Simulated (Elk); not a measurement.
# ZnSe (Stilleite): optical spectra by all-electron TDDFT kernels and BSE, part 2 of 2

Can a cheap TDDFT kernel stand in for the Bethe-Salpeter equation in ZnSe (Stilleite)?

Elk 11.2.3 (patched build); PBE with a scissors shift, linear response and BSE, all-electron APW+lo. Known limits of the many-body steps: not at the basis limit; coarse k mesh; bindings not settled in the k mesh.

So far. Step 8 (Adiabatic LDA kernel): ε(0) = 6.72, tallest peak 23.4 at 6.97 eV. Step 10 (BSE): ε(0) = 7.57, tallest peak 21.9 at 4.36 eV; lowest state 2.831 eV.

## Step 11: BSE, triplet (no exchange term)

Level of this step: Bethe-Salpeter equation on PBE with a scissors shift, all-electron APW+lo (Elk).

File elk.in:

```
tasks
  185
  186
  187

xctype
  20

rgkmax
  8.5

gmaxvr
  18.0

lmaxapw
  10

lmaxo
  8

nxlo
  2

lorbcnd
  .true.

autolinengy
  .true.

tshift
  .false.

ngridk
  4 4 4

vkloff
  0.05 0.15 0.25

nempty
  10

swidth
  0.00551

scissor
  0.05715

gmaxrf
  2.5

wplot
  236 100 0
  0.0 0.4351

optcomp
  1 1
  2 2
  3 3

nvbse
  3

ncbse
  3

hxbse
  .false.

sppath
  './'

avec
  -0.0000000000 5.3551058920 5.3551058920
  5.3551058920 -0.0000000000 5.3551058920
  5.3551058920 5.3551058920 0.0000000000

atoms
  2
  'Zn.in'
  1
  0.0000000000 0.0000000000 0.0000000000
  'Se.in'
  1
  0.2500000000 0.2500000000 0.2500000000
```

Run with:

```sh
$ OMP_NUM_THREADS=4 elk > log
```

Numbers of over 12 decimals in the logs are rounded to 6 here.

What it wrote:

```text
┌─────────────────────────────────┐
│ Elk code version 11.2.3 started │
└─────────────────────────────────┘

Info(readinput): the functional depends on the density's gradient
 muffin-tin radial points multiplied by    2.00000
 (not where nrmtscf is given)

┌────────────────────┐
│ Current task : 185 │
└────────────────────┘
Info(checkmt): changed muffin-tin radius of species 1 (Zn) from   2.4000 to   2.2938
Info(checkmt): changed muffin-tin radius of species 2 (Se) from   2.4000 to   2.2938

Info(writehmlbse): setting up BSE Hamiltonian matrix
Info(hmldbse): 1 of 64 k-points
Info(hmldbse): 2 of 64 k-points
[... further progress lines ...]

Info(writehmlbse): BSE Hamiltonian matrix written to HMLBSE.OUT

┌────────────────────┐
│ Current task : 186 │
└────────────────────┘
Info(writeevbse): diagonalising the BSE Hamiltonian matrix

Info(writeevbse):
 BSE eigenvectors and eigenvalues written to EVBSE.OUT
 BSE eigenvalues written to EIGVAL_BSE.OUT

┌────────────────────┐
│ Current task : 187 │
└────────────────────┘

Info(dielectric_bse):
 dielectric tensor written to EPSILON_BSE_ij.OUT
 for components
  i = 1, j = 1
  i = 2, j = 2
  i = 3, j = 3

┌──────────────────┐
│ Elk code stopped │
└──────────────────┘
```

Wall time 34 s (4 threads of Arm Neoverse V1, shared host); peak memory 0.15 GiB; 2.3 min of CPU time.

The lowest triplet lies at 2.809 eV; without spin-orbit coupling triplets are dark, so no spectrum is read.

## Step 12: BSE, no direct term

Edit elk.in of step 11 so:

```diff
@@ -65,3 +65,3 @@
 
-hxbse
+hdbse
   .false.
```

Run with:

```sh
$ OMP_NUM_THREADS=4 elk > log
```

What it wrote:

```text
┌─────────────────────────────────┐
│ Elk code version 11.2.3 started │
└─────────────────────────────────┘

Info(readinput): the functional depends on the density's gradient
 muffin-tin radial points multiplied by    2.00000
 (not where nrmtscf is given)

┌────────────────────┐
│ Current task : 185 │
└────────────────────┘
Info(checkmt): changed muffin-tin radius of species 1 (Zn) from   2.4000 to   2.2938
Info(checkmt): changed muffin-tin radius of species 2 (Se) from   2.4000 to   2.2938

Info(writehmlbse): setting up BSE Hamiltonian matrix
Info(hmlxbse): 1 of 64 k-points
Info(hmlxbse): 2 of 64 k-points
[... further progress lines ...]

Info(writehmlbse): BSE Hamiltonian matrix written to HMLBSE.OUT

┌────────────────────┐
│ Current task : 186 │
└────────────────────┘
Info(writeevbse): diagonalising the BSE Hamiltonian matrix

Info(writeevbse):
 BSE eigenvectors and eigenvalues written to EVBSE.OUT
 BSE eigenvalues written to EIGVAL_BSE.OUT

┌────────────────────┐
│ Current task : 187 │
└────────────────────┘

Info(dielectric_bse):
 dielectric tensor written to EPSILON_BSE_ij.OUT
 for components
  i = 1, j = 1
  i = 2, j = 2
  i = 3, j = 3

┌──────────────────┐
│ Elk code stopped │
└──────────────────┘
```

Wall time 13 s (4 threads); peak memory 0.14 GiB.

ε(0) = 6.28, tallest peak 23.6 at 7.02 eV; lowest state 3.236 eV.

## Step 13: BSE, fewer transitions

Edit elk.in of step 12 so:

```diff
@@ -60,9 +60,6 @@
 nvbse
-  3
+  2
 
 ncbse
-  3
-
-hdbse
-  .false.
+  2
```

Run with:

```sh
$ OMP_NUM_THREADS=4 elk > log
```

What it wrote:

```text
┌─────────────────────────────────┐
│ Elk code version 11.2.3 started │
└─────────────────────────────────┘

Info(readinput): the functional depends on the density's gradient
 muffin-tin radial points multiplied by    2.00000
 (not where nrmtscf is given)

┌────────────────────┐
│ Current task : 185 │
└────────────────────┘
Info(checkmt): changed muffin-tin radius of species 1 (Zn) from   2.4000 to   2.2938
Info(checkmt): changed muffin-tin radius of species 2 (Se) from   2.4000 to   2.2938

Info(writehmlbse): setting up BSE Hamiltonian matrix
Info(hmlxbse): 1 of 64 k-points
Info(hmlxbse): 2 of 64 k-points
[... further progress lines ...]

Info(writehmlbse): BSE Hamiltonian matrix written to HMLBSE.OUT

┌────────────────────┐
│ Current task : 186 │
└────────────────────┘
Info(writeevbse): diagonalising the BSE Hamiltonian matrix

Info(writeevbse):
 BSE eigenvectors and eigenvalues written to EVBSE.OUT
 BSE eigenvalues written to EIGVAL_BSE.OUT

┌────────────────────┐
│ Current task : 187 │
└────────────────────┘

Info(dielectric_bse):
 dielectric tensor written to EPSILON_BSE_ij.OUT
 for components
  i = 1, j = 1
  i = 2, j = 2
  i = 3, j = 3

┌──────────────────┐
│ Elk code stopped │
└──────────────────┘
```

It took 34 s on 4 threads; peak memory 0.14 GiB.

ε(0) = 6.85, tallest peak 21.7 at 4.36 eV; lowest state 2.833 eV.

## Step 14: BSE, beyond Tamm-Dancoff

Edit elk.in of step 13 so:

```diff
@@ -60,6 +60,9 @@
 nvbse
-  2
+  3
 
 ncbse
-  2
+  3
+
+bsefull
+  .true.
```

Run with:

```sh
$ OMP_NUM_THREADS=4 elk > log
```

What it wrote:

```text
┌─────────────────────────────────┐
│ Elk code version 11.2.3 started │
└─────────────────────────────────┘

Info(readinput): the functional depends on the density's gradient
 muffin-tin radial points multiplied by    2.00000
 (not where nrmtscf is given)

┌────────────────────┐
│ Current task : 185 │
└────────────────────┘
Info(checkmt): changed muffin-tin radius of species 1 (Zn) from   2.4000 to   2.2938
Info(checkmt): changed muffin-tin radius of species 2 (Se) from   2.4000 to   2.2938

Info(writehmlbse): setting up BSE Hamiltonian matrix
Info(hmlxbse): 1 of 64 k-points
Info(hmlxbse): 3 of 64 k-points
[... further progress lines ...]

Info(writehmlbse): BSE Hamiltonian matrix written to HMLBSE.OUT

┌────────────────────┐
│ Current task : 186 │
└────────────────────┘
Info(writeevbse): diagonalising the BSE Hamiltonian matrix

Info(writeevbse):
 BSE eigenvectors and eigenvalues written to EVBSE.OUT
 BSE eigenvalues written to EIGVAL_BSE.OUT

┌────────────────────┐
│ Current task : 187 │
└────────────────────┘

Info(dielectric_bse):
 dielectric tensor written to EPSILON_BSE_ij.OUT
 for components
  i = 1, j = 1
  i = 2, j = 2
  i = 3, j = 3

┌──────────────────┐
│ Elk code stopped │
└──────────────────┘
```

The job ended after 75 s (4 threads; peak memory 0.17 GiB; 5 min of CPU time).

ε(0) = 7.58, tallest peak 21.9 at 4.36 eV; lowest state 2.831 eV.

## Step 15: BSE, no conduction bands

Edit elk.in of step 14 so:

```diff
@@ -63,6 +63,3 @@
 ncbse
-  3
-
-bsefull
-  .true.
+  0
```

Run with:

```sh
$ OMP_NUM_THREADS=4 elk > log
```

What it wrote:

```text
┌─────────────────────────────────┐
│ Elk code version 11.2.3 started │
└─────────────────────────────────┘

Info(readinput): the functional depends on the density's gradient
 muffin-tin radial points multiplied by    2.00000
 (not where nrmtscf is given)

┌────────────────────┐
│ Current task : 185 │
└────────────────────┘
Info(checkmt): changed muffin-tin radius of species 1 (Zn) from   2.4000 to   2.2938
Info(checkmt): changed muffin-tin radius of species 2 (Se) from   2.4000 to   2.2938

Error(genidxbse): invalid number of valence or conduction transition states : 3 0
```

Elapsed: 0.55 s, on 4 threads; peak memory 0.1 GiB.

The run stopped with an error after 0.55 s.

The program's words: Error(genidxbse): invalid number of valence or conduction transition states : 3 0

The fault put into this input: no conduction bands.

## Step 16: The spectra together

All on the shifted 4×4×4 mesh, broadened by 0.15 eV. Times are wall times on 4 threads of Arm Neoverse V1, shared host, good to a factor of about two. BSE times leave out the screening step.

```tsv
level	ε(0)	tallest peak (eV)	height	lowest state (eV)	binding (eV)	time
independent particles	7.09	6.92	27.3	-	-	2 s
RPA with local fields	6.59	6.97	22.4	-	-	6.5 s
bootstrap kernel	7.33	6.82	22.7	-	-	6.5 s
adiabatic LDA kernel	6.72	6.97	23.4	-	-	8.2 s
BSE	7.57	4.36	21.9	2.831	0.391	47 s
BSE, triplet (no exchange term)	-	-	-	2.809	0.413	34 s
BSE, no direct term	6.28	7.02	23.6	3.236	-0.013	13 s
BSE, fewer transitions	6.85	4.36	21.7	2.833	0.389	34 s
BSE, beyond Tamm-Dancoff	7.58	4.36	21.9	2.831	0.392	75 s
```

## Step 17: Summary of results

* PBE gap: 1.28 eV
* TB09 gap: 2.84 eV (loop not fully converged; the shift rests on it)
* lowest exciton, BSE: 2.83 eV (not settled in the k mesh)
* kernel nearest to BSE: bootstrap kernel

**Reading.** Judged by the weight under ε₂ up to 1 eV above the direct gap, bootstrap kernel comes nearest to BSE (63 % of it); the others hold 46 % (RPA with local fields), 45 % (adiabatic LDA kernel) and 45 % (independent particles). BSE puts the lowest exciton at 2.83 eV, 0.39 eV under the least direct gap on this mesh; one mesh cell's Coulomb term is 0.43 eV, so the binding is not shown settled. Local fields lower ε(0) from 7.09 to 6.59. BSE gives 7.57 from its narrow window of bands, against 6.28 without the direct term. No kernel puts its tallest peak under the direct gap; smaller peaks under it are not judged by this test. The variant «triplet (no exchange term)» moves the lowest state by −0.022 eV. The variant «no direct term» moves the lowest state by +0.404 eV. The variant «fewer transitions» moves the lowest state by +0.002 eV. The variant «beyond Tamm-Dancoff» moves the lowest state by under 1 meV. The mesh is coarse, so peak shapes are jagged and only trends between levels carry over. The shifted mesh breaks the symmetry, so axes that should agree can differ.

[Paths, hosts, dates, memory and timing lines, banners, echoed tables and standing remarks are left out of the program output.]

[Logs are printed without paths, hosts, clocks, repeated set-up lines and the standing remarks that a program may print on its own settings, such as how far it seeks lower states.]

[Runs of the session that timed out or met a known fault of the program may be left out.]

[Hosts, paths, dates, database ids (printed as entryN), source tags and the programs' standing remarks are cut or masked in the printed files.]
